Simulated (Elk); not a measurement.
# YFe2: spin-resolved bands and density of states

How do the spin channels of YFe2 fill?

Calculated with Elk 11.2.3 (patched build); PBE; all-electron APW+lo, Dirac cores, scalar-relativistic bands.

## 1. The starting structure

The structure is cubic, space group Fd-3m (No. 227). The conventional cell has a = 7.349 Å, b = 7.349 Å, c = 7.349 Å, α = 90.00°, β = 90.00°, γ = 90.00°. Nearest to Y lie 12 Fe at 3.05 Å and 4 Y at 3.18 Å. Nearest to Fe lie 6 Fe at 2.60 Å and 6 Y at 3.05 Å. Farther neighbours are not listed.

The cell comes from a database of computed structures and need not be the stable phase.

## 2. The magnetic state

Bands and densities of states are read from a converged potential, so the magnetic state comes first.

This is the lowest of the starts that converged (ferro ++++).

Moments are seeded by fields in the spheres (the last three columns under atoms), set against the wanted direction and reduced each loop.

Input file elk.in:

```
tasks
  0

xctype
  20

rgkmax
  6.0

nempty
  14

swidth
  0.002

reducebf
  0.5

epsengy
  1e-05

maxscl
  100

lmaxi
  3

spinpol
  .true.

sppath
  './'

avec
  0.00000000000 6.94396774784 6.94396774784
  6.94396774784 0.00000000000 6.94396774784
  6.94396774784 6.94396774784 0.00000000000

atoms
  2
  'Y.in'
  2
  0.2500000000 0.2500000000 0.2500000000   0.000000 0.000000 0.000000
  0.0000000000 0.0000000000 0.0000000000   0.000000 0.000000 0.000000
  'Fe.in'
  4
  0.6250000000 0.6250000000 0.6250000000   0.000000 0.000000 -0.084000
  0.1250000000 0.6250000000 0.6250000000   0.000000 0.000000 -0.084000
  0.6250000000 0.1250000000 0.6250000000   0.000000 0.000000 -0.084000
  0.6250000000 0.6250000000 0.1250000000   0.000000 0.000000 -0.084000

ngridk
  6 6 6
```

Launch:

```sh
OMP_NUM_THREADS=2 elk
```

Numbers of over 12 decimals in the logs are rounded to 6 here.

What it wrote:

```text
┌─────────────────────────┐
│ Elk code version 11.2.3 │
└─────────────────────────┘

All units are atomic (Hartree, Bohr, etc.)

┌─────────────────────────────────────────────────┐
│ Ground-state run starting from atomic densities │
└─────────────────────────────────────────────────┘

Lattice vectors :
   0.000000000       6.943967748       6.943967748
   6.943967748       0.000000000       6.943967748
   6.943967748       6.943967748       0.000000000

Species : 1 (Y)
 parameters loaded from : Y.in
 name : yttrium
 nuclear charge    :   -39.00000000
 electronic charge :    39.00000000
 atomic mass :    162065.4503
 muffin-tin radius :    2.600000000
 number of radial points in muffin-tin :   1193
 inner part over the whole radius :   0.9871815862E-02
 number on inner part of muffin-tin    :    847
 approximate nuclear radius :   0.8135895711E-04
 number of mesh points to nuclear radius :    416
 atomic positions (lattice), magnetic fields (Cartesian) :
  1 :   0.12500000  0.12500000  0.12500000    0.00000000  0.00000000  0.00000000
  2 :  -0.12500000 -0.12500000 -0.12500000    0.00000000  0.00000000  0.00000000

Species : 2 (Fe)
 parameters loaded from : Fe.in
 name : iron
 nuclear charge    :   -26.00000000
 electronic charge :    26.00000000
 atomic mass :    101799.2075
 muffin-tin radius :    2.400000000
 number of radial points in muffin-tin :    993
 inner part over the whole radius :   0.9896234358E-02
 number on inner part of muffin-tin    :    700
 approximate nuclear radius :   0.7160107270E-04
 number of mesh points to nuclear radius :    332
 atomic positions (lattice), magnetic fields (Cartesian) :
  1 :   0.50000000  0.50000000  0.50000000    0.00000000  0.00000000 -0.08400000
  2 :   0.00000000  0.50000000  0.50000000    0.00000000  0.00000000 -0.08400000
  3 :   0.50000000  0.00000000  0.50000000    0.00000000  0.00000000 -0.08400000
  4 :   0.50000000  0.50000000  0.00000000    0.00000000  0.00000000 -0.08400000

Total number of atoms per unit cell :    6
Total muffin-tin volume :    378.8676964
 ratio of muffin-tin to unit cell volume :   0.5657629411

Spin treatment :
 spin-polarised
 global magnetic field (Cartesian) :    0.000000000       0.000000000       0.000000000
 collinear magnetisation in z-direction

Number of Bravais lattice symmetries :   48
Number of crystal symmetries         :   48
Crystal has inversion symmetry
Real symmetric eigensolver will be used

k-point grid :      6     6     6
k-point offset :    0.000000000       0.000000000       0.000000000
k-point set is reduced with full crystal symmetry group
Total number of k-points :       16

Muffin-tin radius times maximum |G+k| :    6.000000000
 using average radius
Maximum |G+k| for APW functions       :    2.432432432
Maximum (1/2)|G+k|²                   :    2.958363769
Maximum |G| for potential and density :    12.00000000
Constant for pseudocharge density :    8
 order of it for each species :   15  15
 order of it for pair densities of each species (exact exchange by exxq0 0: 15) :    7   5
Radial integration step length :    1

G-vector grid sizes :     40    40    40
Number of G-vectors :    19579

Maximum angular momentum used for
 APW functions            :    8
 outer part of muffin-tin :    6
 inner part of muffin-tin :    3

Number of empty states         :     84
Total number of valence states :    256
Total number of core states    :     96

Third-order local-orbitals added for an l without core states : T
Total number of local-orbitals :    118

Exchange-correlation functional :     20     0     0
 Perdew-Burke-Ernzerhof, Phys. Rev. Lett. 77, 3865 (1996)
 gradient requirement :    1
 generalised gradient approximation (GGA)

Smearing type :    3
 Fermi-Dirac
Smearing width :   0.2000000000E-02
Effective electronic temperature (K) :    631.5500496

Mixing type :    3
 Broyden mixing, J. Phys. A: Math. Gen. 17, L317 (1984)

Kohn-Sham potential initialised from atomic data

┌──────────────────────────────┐
│ Self-consistent loop started │
└──────────────────────────────┘

┌─────────────────┐
│ Loop number : 1 │
└─────────────────┘

Energies :
 Fermi                       :     0.182549
 sum of occupied eigenvalues :     -6960.2782601796
 electron kinetic            :      12147.102978776
 core electron kinetic       :      11471.234434782
 Coulomb                     :     -23566.797710945
 Coulomb potential           :     -18513.640195518
 nuclear-nuclear             :     -1693.4944181052
 electron-nuclear            :     -25286.905784580
 Hartree                     :      3413.6024917401
 Madelung                    :     -14309.977613186
 xc potential                :     -593.28287621338
 xc effective B-field        :    -0.392875
 external B-field            :      0.000000
 exchange                    :     -434.84441102212
 correlation                 :     -8.763344
 electron entropic           :    -0.20470951395362E-02
 total energy                :     -11863.304534289
 (external B-field energy excluded from total)

Density of states at Fermi energy :    158.3759426
 (states/Hartree/unit cell)

Estimated indirect band gap :   0.1036279101E-02
 from k-point 1 to k-point 14
Estimated direct band gap   :   0.1995817187E-02
 at k-point 2

Charges :
 core                        :    96.00000000
 valence                     :    86.00000000
 interstitial                :    7.715696203
 muffin-tins (core leakage)
  species : 1 (Y)
   atom 1                    :    36.59539741     (  0.9156301736E-05)
   atom 2                    :    36.59539741     (  0.9156301736E-05)
  species : 2 (Fe)
   atom 1                    :    25.27337725     ( -0.2258119736E-06)
   atom 2                    :    25.27337725     ( -0.2258119736E-06)
   atom 3                    :    25.27337725     ( -0.2258119736E-06)
   atom 4                    :    25.27337725     ( -0.2258119736E-06)
 total in muffin-tins        :    174.2843038
 total calculated charge     :    181.9992827
 total charge                :    182.0000000
 error                       :   0.7173211036E-03

Moments :
 interstitial                :  -0.4566265161
 muffin-tins
  species : 1 (Y)
   atom 1                    :  -0.1696356649
   atom 2                    :  -0.1696356649
  species : 2 (Fe)
   atom 1                    :    2.183925759
   atom 2                    :    2.183925759
   atom 3                    :    2.183925759
   atom 4                    :    2.183925759
 total in muffin-tins        :    8.396431706
 total moment                :    7.939805189

[... earlier loops left out ...]

┌──────────────────┐
│ Loop number : 23 │
└──────────────────┘

Energies :
 Fermi                       :     0.275703
 sum of occupied eigenvalues :     -6946.8542425797
 electron kinetic            :      12145.876882779
 core electron kinetic       :      11470.367959499
 Coulomb                     :     -23565.199082040
 Coulomb potential           :     -18516.392644696
 nuclear-nuclear             :     -1693.4944181052
 electron-nuclear            :     -25281.055180468
 Hartree                     :      3409.3505165332
 Madelung                    :     -14307.002759692
 xc potential                :     -575.96641461793
 xc effective B-field        :    -0.372066
 external B-field            :      0.000000
 exchange                    :     -434.44509715365
 correlation                 :     -8.767119
 electron entropic           :    -0.25588437453563E-02
 total energy                :     -11862.536974582
 (external B-field energy excluded from total)

Density of states at Fermi energy :    195.0029409
 (states/Hartree/unit cell)

Estimated indirect band gap :   0.7581211807E-04
 from k-point 3 to k-point 8
Estimated direct band gap   :   0.2791422269E-03
 at k-point 8

Charges :
 core                        :    96.00000000
 valence                     :    86.00000000
 interstitial                :    8.066353044
 muffin-tins (core leakage)
  species : 1 (Y)
   atom 1                    :    36.94960512     (  0.8808298521E-05)
   atom 2                    :    36.94960512     (  0.8808298521E-05)
  species : 2 (Fe)
   atom 1                    :    25.00860918     ( -0.2258116147E-06)
   atom 2                    :    25.00860918     ( -0.2258116147E-06)
   atom 3                    :    25.00860918     ( -0.2258116147E-06)
   atom 4                    :    25.00860918     ( -0.2258116147E-06)
 total in muffin-tins        :    173.9336470
 total calculated charge     :    181.9993406
 total charge                :    182.0000000
 error                       :   0.6593547648E-03

Moments :
 interstitial                :  -0.7577107145
 muffin-tins
  species : 1 (Y)
   atom 1                    :  -0.3238761753
   atom 2                    :  -0.3238761753
  species : 2 (Fe)
   atom 1                    :    2.083840362
   atom 2                    :    2.083840362
   atom 3                    :    2.083840362
   atom 4                    :    2.083840362
 total in muffin-tins        :    7.687609097
 total moment                :    6.929898382

┌──────────────────────────────┐
│ Self-consistent loop stopped │
└──────────────────────────────┘

Wrote STATE.OUT
```

The job ended after 7.2 min (2 threads of Arm Neoverse V2, shared host; peak memory 0.35 GiB; 14 min of CPU time).

Spin moment in the muffin-tin sphere by atom:

```
atom  spin moment in the muffin-tin sphere (μB)
  Y1                                      -0.32
  Y2                                      -0.32
 Fe3                                       2.08
 Fe4                                       2.08
 Fe5                                       2.08
 Fe6                                       2.08
```

This step gave:

```
density of states at the Fermi level : 7.166 states/eV/cell
moment between the spheres           : -0.7577 μB
magnetization                        : 6.930 μB
final state                          : ferromagnetic
```

## 3. Bands and density of states

The potential is kept. Point names follow a standard table for this cell's lattice and can differ from other conventions. The density of states is interpolated from the levels on the mesh (so its value at the Fermi level can differ from the smeared one of the ground-state run), and the bands are solved anew along a path of special points.

Input file elk.in:

```
tasks
  10
  20
  15
  33
  73

xctype
  20

rgkmax
  6.0

nempty
  14

swidth
  0.002

reducebf
  0.5

epsengy
  1e-05

maxscl
  100

lmaxi
  3

spinpol
  .true.

sppath
  './'

avec
  0.00000000000 6.94396774784 6.94396774784
  6.94396774784 0.00000000000 6.94396774784
  6.94396774784 6.94396774784 0.00000000000

atoms
  2
  'Y.in'
  2
  0.2500000000 0.2500000000 0.2500000000   0.000000 0.000000 0.000000
  0.0000000000 0.0000000000 0.0000000000   0.000000 0.000000 0.000000
  'Fe.in'
  4
  0.6250000000 0.6250000000 0.6250000000   0.000000 0.000000 -0.000084
  0.1250000000 0.6250000000 0.6250000000   0.000000 0.000000 -0.000084
  0.6250000000 0.1250000000 0.6250000000   0.000000 0.000000 -0.000084
  0.6250000000 0.6250000000 0.1250000000   0.000000 0.000000 -0.000084

ngridk
  6 6 6

wplot
  300 60 1
  -0.35000 0.25000

plot1d
  7 84
  0.00000000 0.00000000 0.00000000
  0.50000000 0.00000000 0.50000000
  0.62500000 0.25000000 0.62500000
  0.37500000 0.37500000 0.75000000
  0.00000000 0.00000000 0.00000000
  0.50000000 0.50000000 0.50000000
  0.50000000 0.25000000 0.75000000

plot3d
  0 0 0
  1 0 0
  0 1 0
  0 0 1
  26 26 26
```

Launch:

```sh
OMP_NUM_THREADS=2 elk
```

What it wrote:

```text
┌─────────────────────────────────┐
│ Elk code version 11.2.3 started │
└─────────────────────────────────┘

Info(readinput): the functional depends on the density's gradient
 muffin-tin radial points multiplied by    2.00000
 (not where nrmtscf is given)

┌───────────────────┐
│ Current task : 10 │
└───────────────────┘

Info(findsymcrys): atomic basis shift (lattice) :
  0.8750000000      0.8750000000      0.8750000000
See GEOMETRY.OUT for new atomic positions

Info(writedos):
 Total density of states written to TDOS.OUT

 Partial density of states written to PDOS_Sss_Aaaaa.OUT
 for all species and atoms

 Spin-quantisation axis :    0.000000000       0.000000000       1.000000000

 Eigenvalues of a random matrix symmetrised with the site
 symmetries in the Yₗₘ basis written to ELMIREP.OUT for all
 species and atoms. Degenerate eigenvalues correspond to
 irreducible representations of each site symmetry group

 Interstitial density of states written to IDOS.OUT

 Fermi energy is at zero in plots

 DOS units are states/Hartree/unit cell

┌───────────────────┐
│ Current task : 20 │
└───────────────────┘

Info(bandstr):
 Band structure plot written to BAND.OUT

 Fermi energy is at zero in plot

 Vertex location lines written to BANDLINES.OUT

┌───────────────────┐
│ Current task : 15 │
└───────────────────┘

Info(writelsj):
 muffin-tin L, S and J expectation values written to LSJ.OUT

┌───────────────────┐
│ Current task : 33 │
└───────────────────┘

Info(rhoplot): 3D density plot written to RHO3D.OUT

┌───────────────────┐
│ Current task : 73 │
└───────────────────┘

Info(vecplot):
 3D magnetisation density written to MAG3D.OUT

┌──────────────────┐
│ Elk code stopped │
└──────────────────┘
```

It took 3 min on 2 threads; peak memory 0.54 GiB; 5.9 min of CPU time.

The electronic bands at the labelled points (eV, zero at the Fermi level; # counts the bands kept):

```
          point  up #21  up #22  up #23  up #24  down #14  down #15  down #16  down #18
              Γ    0.13    0.13    0.13    0.38      0.21      0.21      0.94      0.95
        halfway   -0.59   -0.59   -0.14    0.79     -0.22     -0.22      0.04      0.68
              X   -0.92   -0.92    0.33    0.33     -0.50     -0.28     -0.28     -0.05
0.43 of the way   -0.94   -0.81    0.18    0.41     -0.52     -0.27     -0.25      0.00
              U   -0.86   -0.62   -0.13    0.74     -0.45     -0.20     -0.05      0.24
0.45 of the way   -0.79   -0.47   -0.12    0.50     -0.28     -0.15     -0.13      0.38
              K   -0.86   -0.62   -0.13    0.74     -0.45     -0.20     -0.05      0.24
0.47 of the way   -0.47   -0.30   -0.19    1.00     -0.34      0.03      0.09      0.89
              Γ    0.13    0.13    0.13    0.38      0.21      0.21      0.94      0.95
0.47 of the way   -0.65    0.17    0.49    0.61     -0.01     -0.01      0.29      1.02
              L   -0.88    0.14    1.06    1.30     -0.58     -0.06     -0.06      1.06
0.46 of the way   -0.85   -0.25    0.05    0.97     -0.43     -0.24     -0.11      0.73
              W   -0.63   -0.63    0.11    0.11     -0.25     -0.10     -0.10      0.13
```

The density of states has structure finer than the step of the table below, so its rows give means over 0.5 eV, whole bins alone (the curve runs from -9.52 to 6.75 eV). Peaks (eV: height): up -2.39: 13.5, -2.07: 8.87, -1.14: 12.3, 2.23: 8.31; down -0.82: 14.5, 0.93: 8.50, 1.31: 7.53, 1.58: 7.40; Y1 d up 2.23: 1.61, 4.41: 0.411, 5.66: 0.715; Y1 d down -0.60: 0.547, 2.29: 0.722, 2.78: 0.672, 5.61: 0.837; Fe3 d up -2.39: 2.76, -1.85: 1.77, -1.14: 2.78, -0.82: 1.46.

Table of density of states by energy, zero at the Fermi level; means over each step; values in states/eV/cell:

```
energy (eV)      up    down  Y1 d up  Y1 d down  Fe3 d up  Fe3 d down
       -7.0       0       0        0          0         0           0
       -6.5  0.0385  0.0257        0          0    2.8e-4      5.4e-5
       -6.0   0.197   0.166   2.0e-4     1.4e-4   0.00196      4.9e-4
       -5.5   0.358   0.290  0.00111     8.1e-4   0.00581     0.00133
       -5.0   0.727   0.496  0.00531    0.00340    0.0192     0.00389
       -4.5   0.666   0.767  0.00998     0.0111    0.0202     0.00803
       -4.0   0.694   0.320   0.0194    0.00814    0.0354     0.00386
       -3.5    2.35    1.30   0.0495     0.0527     0.293      0.0279
       -3.0    5.71   0.672   0.0949     0.0316     0.939      0.0323
       -2.5    7.23    2.82   0.0736      0.131      1.44       0.215
       -2.0    8.02    2.89    0.101      0.127      1.60       0.317
       -1.5    7.14    2.14   0.0997     0.0538      1.38       0.321
       -1.0    7.44    6.84   0.0415      0.166      1.67        1.22
       -0.5    2.56    9.50   0.0322      0.401     0.538        1.47
        0.0    2.72    4.11   0.0797      0.156     0.438       0.559
        0.5    1.06    2.48   0.0671     0.0691    0.0868       0.460
        1.0    1.90    6.00    0.166      0.140     0.146        1.27
        1.5    2.68    6.34    0.320      0.182     0.229        1.25
        2.0    3.60    2.61    0.641      0.247     0.195       0.395
        2.5    2.40    4.66    0.456      0.551     0.110       0.667
        3.0   0.777    3.11    0.155      0.300    0.0351       0.450
        3.5    1.47    1.07    0.256      0.152    0.0694      0.0960
        4.0   0.370    1.32   0.0736      0.209    0.0165       0.115
        4.5    1.18    1.07    0.294      0.245    0.0432      0.0664
        5.0    1.39    1.49    0.384      0.395    0.0433      0.0769
        5.5    2.17    2.43    0.656      0.731    0.0565       0.100
        6.0    1.83    1.64    0.549      0.468    0.0427      0.0619
```

## 4. Outcome

```yaml
state: ferromagnetic
largest_moment: 2.08 μB
```

Right at the Fermi level (the table gives means over its steps) the density of states is 3.8 states/eV a cell for spin up and 3.6 for spin down. Within the window shown, the centres of the Fe3 d states of the two spins lie 1.9 eV apart, a rough measure of the splitting of the spins. The state is the lowest of the starts that converged; no opposed start was among them. These are Kohn–Sham levels without spin–orbit coupling.

[Logs and program files are shortened in this print: banners, set-up blocks, solver, clock and traceback lines can be left out without a mark of their own.]

[Logs are printed without paths, hosts, clocks, repeated set-up lines and the standing remarks that a program may print on its own settings, such as how far it seeks lower states.]

[Hosts, paths, dates, database ids (printed as entryN), source tags and the programs' standing remarks are cut or masked in the printed files.]

[Where a cell is said to come from a database of computed structures, the database is the Materials Project.]
